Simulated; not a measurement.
# SiO2 (P3_121):V_O-H, thermodynamic levels from a 72-atom cell

Wanted: the transition levels of a complex in SiO2 (P3_121), from a cell of 72 host atoms with 1 O taken out and 1 H put in.

Program: an electronic-structure code. Level of theory: place-levels on r2SCAN runs: charge-transition levels and formation energies with image-charge correction and potential alignment at the atomic sites; PAW set soft_1. Results are calculated unless marked as measured.

## Step 1: Set-up

The cell holds 72 atoms: 24 Si, 47 O and 1 H. Its edges and angles: a = 9.842 Å, b = 9.842 Å, c = 10.833 Å, α = 90.0°, β = 90.0°, γ = 120.0°. It derives from SiO2 (space group P3_121). Nearest the centre at fractional (0.293, 0.428, 0.559): H72 at 0.09 Å, Si10 at 1.61 Å, Si29 at 1.62 Å, O15 at 2.62 Å, O33 at 2.62 Å, O9 at 2.62 Å, O34 at 2.64 Å, O4 at 2.65 Å.

Structure file:

```xyz
72
Lattice="9.8422 0.0000 0.0000 -4.9211 8.5236 0.0000 0.0000 0.0000 10.8331" Properties=species:S:1:pos:R:3 pbc="T T T"
Si    1.3066    2.2631    0.0000
Si   -1.1539    1.9987    3.6110
Si    2.3079    0.0000    1.8055
O     0.3072    1.7610    4.2497
O     0.7818    3.6474    0.6387
O    -1.0891    3.1152    2.4442
O     1.3715    1.1466    1.1668
O     3.2424    0.6144    2.9723
O     2.7678    2.5008    4.7778
Si    1.3066    2.2631    5.4165
Si   -1.1539    1.9987    9.0276
Si    2.3079    0.0000    7.2220
O     0.3072    1.7610    9.6663
O    -1.0891    3.1152    7.8608
O     1.3715    1.1466    6.5833
O     3.2424    0.6144    8.3889
O     2.7678    2.5008   10.1944
Si   -1.1539    6.5249    0.0000
Si   -3.6145    6.2605    3.6110
Si   -0.1527    4.2618    1.8055
O    -2.1533    6.0228    4.2497
O    -1.6787    7.9092    0.6387
O    -3.5496    7.3770    2.4442
O    -1.0891    5.4084    1.1668
O     0.7818    4.8762    2.9723
O     0.3072    6.7626    4.7778
Si   -1.1539    6.5249    5.4165
Si   -3.6145    6.2605    9.0276
Si   -0.1527    4.2618    7.2220
O    -2.1533    6.0228    9.6663
O    -1.6787    7.9092    6.0552
O    -3.5496    7.3770    7.8608
O    -1.0891    5.4084    6.5833
O     0.7818    4.8762    8.3889
O     0.3072    6.7626   10.1944
Si    6.2277    2.2631    0.0000
Si    3.7672    1.9987    3.6110
Si    7.2290    0.0000    1.8055
O     5.2283    1.7610    4.2497
O     5.7029    3.6474    0.6387
O     3.8320    3.1152    2.4442
O     6.2926    1.1466    1.1668
O     8.1635    0.6144    2.9723
O     7.6889    2.5008    4.7778
Si    6.2277    2.2631    5.4165
Si    3.7672    1.9987    9.0276
Si    7.2290    0.0000    7.2220
O     5.2283    1.7610    9.6663
O     5.7029    3.6474    6.0552
O     3.8320    3.1152    7.8608
O     6.2926    1.1466    6.5833
O     8.1635    0.6144    8.3889
O     7.6889    2.5008   10.1944
Si    3.7672    6.5249    0.0000
Si    1.3066    6.2605    3.6110
Si    4.7684    4.2618    1.8055
O     2.7678    6.0228    4.2497
O     3.2424    7.9092    0.6387
O     1.3715    7.3770    2.4442
O     3.8320    5.4084    1.1668
O     5.7029    4.8762    2.9723
O     5.2283    6.7626    4.7778
Si    3.7672    6.5249    5.4165
Si    1.3066    6.2605    9.0276
Si    4.7684    4.2618    7.2220
O     2.7678    6.0228    9.6663
O     3.2424    7.9092    6.0552
O     1.3715    7.3770    7.8608
O     3.8320    5.4084    6.5833
O     5.7029    4.8762    8.3889
O     5.2283    6.7626   10.1944
H     0.7522    3.7229    6.0918
```

Screening for the image-charge correction: ε∞ = (2.49, 2.49, 2.52), ε0 = (4.64, 4.64, 4.86), computed on the host (DFPT, PBEsol, on the r2SCAN cell), and a cell off the functional's own equilibrium shifts the ionic part.

The cell's shortest repeat is 9.8 Å.

## Step 2: Charge states

Levels follow from differences of total energies between charge states, each relaxed by itself.

Each atom starts 0.05 Å or so off its site in a random direction. Forces are taken at one point at (¼, ¼, ¼). The cell holds 1 electron fewer than the neutral one, with a uniform background that keeps it neutral on the whole.

The sampling was tested on the host first: at the k-points planned (1x1x1 shifted 0.25 0.25 0.25) its energy lies 0.000 eV an atom from the dense-mesh value, under the bound of 0.02 eV set for this test; that bounds the host's error, not the defect's.

One state's input; the others differ in charge, spin, start and seed, and in occupations where the table says so.

qp1.relax/input.yaml

```yaml
crystal:
  lattice:
    - [4.92110207, 0.0, 0.0]
    - [-2.46055103, 4.2617994, 0.0]
    - [0.0, 0.0, 5.41653476]
  atoms:
    - { symbol: Si, position: [0.53102872, 0.53102872, 0.0] }
    - { symbol: Si, position: [0.0, 0.46897128, 0.66666667] }
    - { symbol: Si, position: [0.46897128, 0.0, 0.33333333] }
    - { symbol: O, position: [0.26903805, 0.413213, 0.78458424] }
    - { symbol: O, position: [0.586787, 0.85582505, 0.11791757] }
    - { symbol: O, position: [0.14417495, 0.73096195, 0.4512509] }
    - { symbol: O, position: [0.413213, 0.26903805, 0.21541576] }
    - { symbol: O, position: [0.73096195, 0.14417495, 0.5487491] }
    - { symbol: O, position: [0.85582505, 0.586787, 0.88208243] }
  supercell: [2, 2, 2]
  defects:
    - { vacancy: 13 }
    - { interstitial: { symbol: H, position: [0.294817, 0.436772, 0.562337] } }
total_charge: 1
basis:
  ecutwfc: 500
  xc_grid: 2
hamiltonian:
  xc: r2scan
  pseudopotentials: { kind: paw, paw: { folder: soft_1 } }
kpoints:
  mp_grid: { grid: [1, 1, 1], shift: [0.25, 0.25, 0.25] }
scf:
  occupations: { method: fixed }
  max_iter: 60
output:
  forces: true
  charged_corrections:
    epsilon: [2.49, 2.49, 2.52]
    static_epsilon: [4.64, 4.64, 4.86]
    defect_position: [0.293394, 0.427913, 0.558959]
relax:
  f_tol: 0.02
  max_steps: 80
  random_displacement: { amplitude: 0.05, seed: 9246 }
checkpoint:
  write: "../qp1.relax.run"
  compress: false
  write_wavefunctions: true
  write_every: 100000
```

Launch:

```
> dft run input.yaml --threads 8 --pin off --max-ram 15073MiB --backend cpu --events-out ev --progress --plain --runs-dir out
```

Defect states can disperse in a cell of this size, so the energy is taken again at a 2×2×2 shifted mesh, on the relaxed structure.

The run of this state that the levels use, under r2SCAN:

qp1.point/input.yaml

```yaml
crystal:
  checkpoint: "../qp1.relax.run"
  host: checkpoint
total_charge: 1
basis:
  ecutwfc: 500
  xc_grid: 2
hamiltonian:
  xc: r2scan
  pseudopotentials: { kind: paw, paw: { folder: soft_1 } }
kpoints:
  mp_grid: { grid: [2, 2, 2], shift: [0.5, 0.5, 0.5] }
scf:
  occupations: { method: fermi_dirac, width: 0.01 }
  max_iter: 60
output:
  forces: true
  eigenvalues: true
  charged_corrections:
    epsilon: [2.49, 2.49, 2.52]
    static_epsilon: [4.64, 4.64, 4.86]
    defect_position: [0.293394, 0.427913, 0.558959]
  eigenstates: { localisation: true }
  populations: true
  band_densities: [{ bands: [v1, v1] }, { bands: [c1, c1] }]
  write_density: true
  write_potential: true
  volumetric_format: npy
checkpoint:
  read: "../qp1.relax.run"
  write: "../qp1.point.run"
  compress: false
  write_wavefunctions: false
  write_every: 100000
```

Relaxations under r2SCAN at one point at (¼, ¼, ¼); times on 8 threads of Arm Neoverse V2, shared host:

```
charge  moment (μB)  occupations        outcome  steps  largest displacement against the far atoms (Å)     time
     0            1        fixed      converged      8                                            0.29  2.6 min
    +1            0        fixed      converged      8                                            0.26     67 s
    +1            2        fixed      converged      9                                            0.32  3.8 min
    +2            1        fixed  not converged      2                                               -  2.4 min
    +2            1  fermi-dirac      converged     10                                            0.26  4.7 min
```

Single points under r2SCAN at a 2×2×2 shifted mesh; times on 8 threads of Arm Neoverse V2, shared host:

```
charge  moment (μB)  occupations    outcome     time
     0            1  fermi-dirac  converged  1.8 min
    +1            0  fermi-dirac  converged     48 s
    +1            2  fermi-dirac  converged  2.9 min
    +2            1  fermi-dirac  converged  3.4 min
```

Distances (Å) from the ideal centre to the nearest atoms after relaxation with r2SCAN:

```
charge  moment (μB)      1.       2.       3.      4.      5.      6.
     0            1  H 0.36  Si 1.71  Si 1.85  O 2.55  O 2.76  O 2.79
    +1            0  H 0.19  Si 1.67  Si 1.72  O 2.41  O 2.54  O 2.58
    +1            2  H 0.37  Si 1.72  Si 1.86  O 2.54  O 2.75  O 2.80
    +2            1  H 0.18  Si 1.68  Si 1.69  O 2.42  O 2.53  O 2.57
```

## Step 3: Levels against the band edges, r2SCAN

A charged cell interacts with its images and the background, and its potential has another zero than the host's. place-levels removes the first by a point-charge model, screened by the static dielectric constant since the ions have relaxed around the charge, and the second by comparing potentials at atoms far from the defect.

The host is a run of the defect-free crystal in the same cutoffs, grids and k-points, so that basis and sampling errors cancel in part in the differences. The host is run in a cell of 9 atoms on a matching mesh. Its band edges are searched through the zone by a band path, so the gap is smaller than, or equal to, that on the mesh. Chemical potentials are energies per atom of O (O2 molecule) and H (H2 molecule), run with the same functional and cutoff.

levels.point.yaml

```yaml
host:
  run: host.point.run
states: [q0_M1.point.run, qp1.point.run, qp1_M2.point.run, qp2_M1.point.run]
geometry_from:
  q0_M1.point.run: q0_M1.relax.run
  qp1.point.run: qp1.relax.run
  qp1_M2.point.run: qp1_M2.relax.run
  qp2_M1.point.run: qp2_M1.relax_smeared.run
  host.point.run: host.relax.run
chemical_potentials:
  O:
    energy: -565.989614
    dataset: <sha256 of the dataset>
  H:
    energy: -15.945394
    dataset: "<sha256 of the dataset>"
epsilon: [2.49, 2.49, 2.52]
static_epsilon: [4.64, 4.64, 4.86]
vertical:
  - { from: qp1.point.run, to: qp1.point_neutral.run }
  - { from: qp1_M2.point.run, to: qp1_M2.point_neutral.run }
  - { from: qp2_M1.point.run, to: qp2_M1.point_neutral.run }
```

Launch:

```
> dft place-levels levels.point.yaml -- --threads 8 --pin off --max-ram 15073MiB
```

Numbers of over 12 decimals in the logs are rounded to 6 here.

Log:

```text
[... repeated set-up lines and file paths are left out, and long positions are rounded to six places ...]
(+2/+1) 0.000 eV above the valence edge (-0.758 eV without the band-filling correction), 6.602 eV under the conduction edge
(+1/0) 4.114 eV above the valence edge, 2.488 eV under the conduction edge
formation energy of charge +2: +3.015 eV with the Fermi level at the valence edge
formation energy of charge +1: +3.015 eV with the Fermi level at the valence edge
formation energy of charge 0: +7.129 eV with the Fermi level at the valence edge
vertical +1 to 0: no energy, since no alignment is typed
  the change from vertical[0].from (qp1.point.run) to vertical[0].to (qp1.point_neutral.run): by its potential at epsilon [2.49, 2.49, 2.52] it stands at 0.270 0.390 0.581, with an rms radius of about 1.7 Å (0.5 1.2 1.2 Å across the planes of the cell's [...]
vertical +1 to 0: no energy, since no alignment is typed
  the change from vertical[1].from (qp1_M2.point.run) to vertical[1].to (qp1_M2.point_neutral.run): by its potential at epsilon [2.49, 2.49, 2.52] it stands at 0.157 0.175 0.632, with an rms radius of about 6.6 Å (2.9 2.9 5.1 Å across the planes of the cell's [...]
vertical +2 to 0: no energy, since no alignment is typed
  the change from vertical[2].from (qp2_M1.point.run) to vertical[2].to (qp2_M1.point_neutral.run): by its potential at epsilon [2.49, 2.49, 2.52] it stands at 0.268 0.409 0.577, with an rms radius of about 3.8 Å (2.0 2.0 2.6 Å across the planes of the cell's [...]
  edges by r2scan, gap 6.602 eV; the host is sampled to repeats of 19.68 Å
  the defect's cells are sampled to repeats of 19.68 Å, like sampling
[...]
charge +1: states[2] (qp1_M2.point.run) stands 4.387 eV higher, with a moment of 2.00 μB against 0.00
  states[2] (qp1_M2.point.run): levels filled in part (TS 0.010 eV): its energy is of no whole electron's
  of states[3] (qp2_M1.point.run): it parts from the run at its places by a charge that spreads by about 2 Å along one vector (1.5 Å or more is wide), by its potential at epsilon [2.49, 2.49, 2.52], taken for that of held ions (one typed too small widens it), [...]
  of states[1] (qp1.point.run): its displacements don't fall off away from the defect: farther atoms stand 0.029 Å off the host's places. [...]
  of states[0] (q0_M1.point.run): its displacements don't fall off away from the defect: farther atoms stand 0.035 Å off the host's places. [...]
  of states[2] (qp1_M2.point.run): it parts from the run at its places by a charge that spreads by about 5.1 Å along one vector (1.9 Å or more is wide), by its potential at epsilon [2.49, 2.49, 2.52], taken for that of held ions (one typed too small widens [...]
  of vertical[0].from (qp1.point.run): its displacements don't fall off away from the defect: farther atoms stand 0.029 Å off the host's places. [...]
  of vertical[0].to (qp1.point_neutral.run): its displacements don't fall off away from the defect: farther atoms stand 0.029 Å off the host's places. [...]
  vertical[1].from (qp1_M2.point.run): levels filled in part (TS 0.010 eV): its energy is of no whole electron's
  of vertical[1].from (qp1_M2.point.run): its displacements don't fall off away from the defect: farther atoms stand 0.037 Å off the host's places. [...]
  of vertical[1].to (qp1_M2.point_neutral.run): its displacements don't fall off away from the defect: farther atoms stand 0.037 Å off the host's places. [...]
  vertical[2].from (qp2_M1.point.run): levels filled in part (TS 0.012 eV): its energy is of no whole electron's
  of vertical[2].from (qp2_M1.point.run): its displacements don't fall off away from the defect: farther atoms stand 0.026 Å off the host's places. [...]
  of vertical[2].to (qp2_M1.point_neutral.run): its displacements don't fall off away from the defect: farther atoms stand 0.026 Å off the host's places. [...]
```

Wall time 0.44 s (8 threads of Arm Neoverse V2, shared host).

Levels between the charges placed, in eV above the valence top:

```
        gap (eV)  (+2/+1)  (+1/0)
r2SCAN      6.60     0.00    4.11
```

Corrections by state:

```
charge  moment (μB)  image terms and alignment (eV)  band filling (eV)                               ε used  over the lowest of its charge, as the program ranks them, band filling apart (eV)
    +2          1.0                           1.045             -0.758  principal values (4.64, 4.64, 4.86)                                                                              0.000
    +1          0.0                           0.338                  -  principal values (4.64, 4.64, 4.86)                                                                              0.000
     0          1.0                           0.000                  -                                    -                                                                              0.000
    +1          2.0                           0.170                  -  principal values (4.64, 4.64, 4.86)                                                                              4.387
```

The charged structures listed were also run neutral, and place-levels reads from each pair, by the potential or the spins, how wide the charge is by which they differ; that can be the carrier of either run.

```
charge  rms radius (Å)  spread where it is widest against the cell (Å)  wide from (Å)  reading
    +2             3.8                                            2.03           1.48     wide
    +1             1.7                                            1.21           1.48   narrow
```

The neutral runs of these pairs need not share the spin of the lowest neutral state, and very wide values only mean spread over the cell.

From the program's caveats on the states, each cut to its opening words:

- charge +2 (1 μB): it parts from the run at its places by a charge that spreads by about 2 Å along one vector (1.5 Å or more is wide), by its potential at epsilon [2.49, 2.49, [...]
- charge +2 (1 μB): a band-filling correction moves a carrier to the host's band edge, which changes its energy by -0.758 eV
- charge +2 (1 μB): its alignment with the host at atomic sites is doubtful: the mean over the far sites moves by +0.1247 eV from their farther parts to their nearer, more than [...]
- charge +2 (1 μB): its displacements don't fall off away from the defect: farther atoms stand 0.026 Å off the host's places
- charge +2 (1 μB), 0 (1 μB), +1 (2 μB): flagged: stability check not made
- charge +1: its displacements don't fall off away from the defect: farther atoms stand 0.029 Å off the host's places
- charge 0 (1 μB): its displacements don't fall off away from the defect: farther atoms stand 0.035 Å off the host's places
- charge +1 (2 μB): it parts from the run at its places by a charge that spreads by about 5.1 Å along one vector (1.9 Å or more is wide), by its potential at epsilon [2.49, 2.49, [...]
- charge +1 (2 μB): its alignment with the host at atomic sites is doubtful: the mean over the far sites moves by +0.0734 eV from their farther parts to their nearer, more than [...]
- charge +1 (2 μB): its displacements don't fall off away from the defect: farther atoms stand 0.037 Å off the host's places
- charge +1 (2 μB): its moments are held at its close (magnetization.spin_locking), by a field of 1.848 eV a Bohr magneton, and its energy and levels are of the state that this [...]

The host's formation energy from the elements is -3.018 eV per atom; it sets how far the chemical potentials can move.

Limit set by the element alone; other compounds of these elements are not counted. Chemical potentials from the elements' reference states: O 0.00 eV, Si -9.06 eV, H 0.00 eV. Formation energy by charge state (O-rich; gap 6.60 eV):

```
charge  at valence top (eV)  at conduction bottom (eV)  correction included (eV)
    +2                 3.02                      16.22                      0.29
    +1                 3.02                       9.62                      0.34
     0                 7.13                       7.13                      0.00
```

```json
{"Fermi level (eV)": "0.00", "lowest formation energy (eV)": "3.02"}
{"Fermi level (eV)": "0.60", "lowest formation energy (eV)": "3.61"}
{"Fermi level (eV)": "1.20", "lowest formation energy (eV)": "4.21"}
{"Fermi level (eV)": "1.80", "lowest formation energy (eV)": "4.81"}
{"Fermi level (eV)": "2.40", "lowest formation energy (eV)": "5.41"}
{"Fermi level (eV)": "3.00", "lowest formation energy (eV)": "6.01"}
{"Fermi level (eV)": "3.60", "lowest formation energy (eV)": "6.62"}
{"Fermi level (eV)": "4.20", "lowest formation energy (eV)": "7.13"}
{"Fermi level (eV)": "4.80", "lowest formation energy (eV)": "7.13"}
{"Fermi level (eV)": "5.40", "lowest formation energy (eV)": "7.13"}
{"Fermi level (eV)": "6.00", "lowest formation energy (eV)": "7.13"}
{"Fermi level (eV)": "6.60", "lowest formation energy (eV)": "7.13"}
```

Limit set by the element alone; other compounds of these elements are not counted. Chemical potentials from the elements' reference states: Si 0.00 eV, O -4.53 eV, H 0.00 eV. Formation energies (Si-rich), with the Fermi level at the valence top and at the conduction bottom (gap 6.60 eV):

```
charge  at valence top (eV)  at conduction bottom (eV)  correction included (eV)
    +2                -1.51                      11.69                      0.29
    +1                -1.51                       5.09                      0.34
     0                 2.60                       2.60                      0.00
```

```json
{"Fermi level (eV)": "0.00", "lowest formation energy (eV)": "-1.51"}
{"Fermi level (eV)": "0.60", "lowest formation energy (eV)": "-0.91"}
{"Fermi level (eV)": "1.20", "lowest formation energy (eV)": "-0.31"}
{"Fermi level (eV)": "1.80", "lowest formation energy (eV)": "0.29"}
{"Fermi level (eV)": "2.40", "lowest formation energy (eV)": "0.89"}
{"Fermi level (eV)": "3.00", "lowest formation energy (eV)": "1.49"}
{"Fermi level (eV)": "3.60", "lowest formation energy (eV)": "2.09"}
{"Fermi level (eV)": "4.20", "lowest formation energy (eV)": "2.60"}
{"Fermi level (eV)": "4.80", "lowest formation energy (eV)": "2.60"}
{"Fermi level (eV)": "5.40", "lowest formation energy (eV)": "2.60"}
{"Fermi level (eV)": "6.00", "lowest formation energy (eV)": "2.60"}
{"Fermi level (eV)": "6.60", "lowest formation energy (eV)": "2.60"}
```

## Step 4: Summary of results

```json
{
  "gap of the host": "6.60 eV (r2SCAN)",
  "level (plus 2/plus 1)": "0.00 eV above the valence top (-0.76 eV above the valence top without the band-filling term)",
  "level (plus 1/0)": "4.11 eV above the valence top",
  "lowest of the charges placed, just above the valence top (0.02 eV)": "+1",
  "lowest of the charges placed, just below the conduction bottom (0.02 eV)": "0",
  "lowest formation energy at mid-gap of the charges run, O-rich": "6.32 eV",
  "lowest formation energy at mid-gap of the charges run, Si-rich": "1.79 eV"
}
```

What this shows: Of the charges placed (0, +1 and +2), the lowest changes at 4.11 eV (+1/0) above the valence top, in a gap of 6.60 eV. Charges below 0 were not placed, so these runs say nothing of levels that involve them. States placed: +2 at 1 μB; +1 at 0 μB and 2 μB; 0 at 1 μB. Other spin states or structures, where not listed, weren't placed. The program finds carriers beyond a band edge of the host and adds a band-filling term at charge +2 (-0.76 eV); steps to such a charge show no bound level, and a defect level inside a band would be read the same way. H is taken at its element; compounds, which aren't counted here, bound the chemical potentials and would shift these formation energies. The program doubts the alignment of potentials for at least one state, a sign that the cell is small. Limits: r2SCAN makes the gap too small and tends to spread out bound carriers; where a gas molecule sets a chemical potential or the host's formation energy, its binding is uncorrected.

[Logs are printed without paths, hosts, clocks, repeated set-up lines and the standing remarks that a program may print on its own settings, such as how far it seeks lower states.]

[Hosts, paths, dates, database ids (printed as entryN), source tags and the programs' standing remarks are cut or masked in the printed files.]

[Where a table of states has a column of steps, it counts the stored structures, which are thinned; the runs took as many ionic steps or more.]

[A defect's name tells the site on which it was built; relaxed atoms can leave that site.]

[For some hosts the program warned that the k-mesh of the response run may be too coarse for force constants and the static dielectric constant; such warnings are not shown here.]
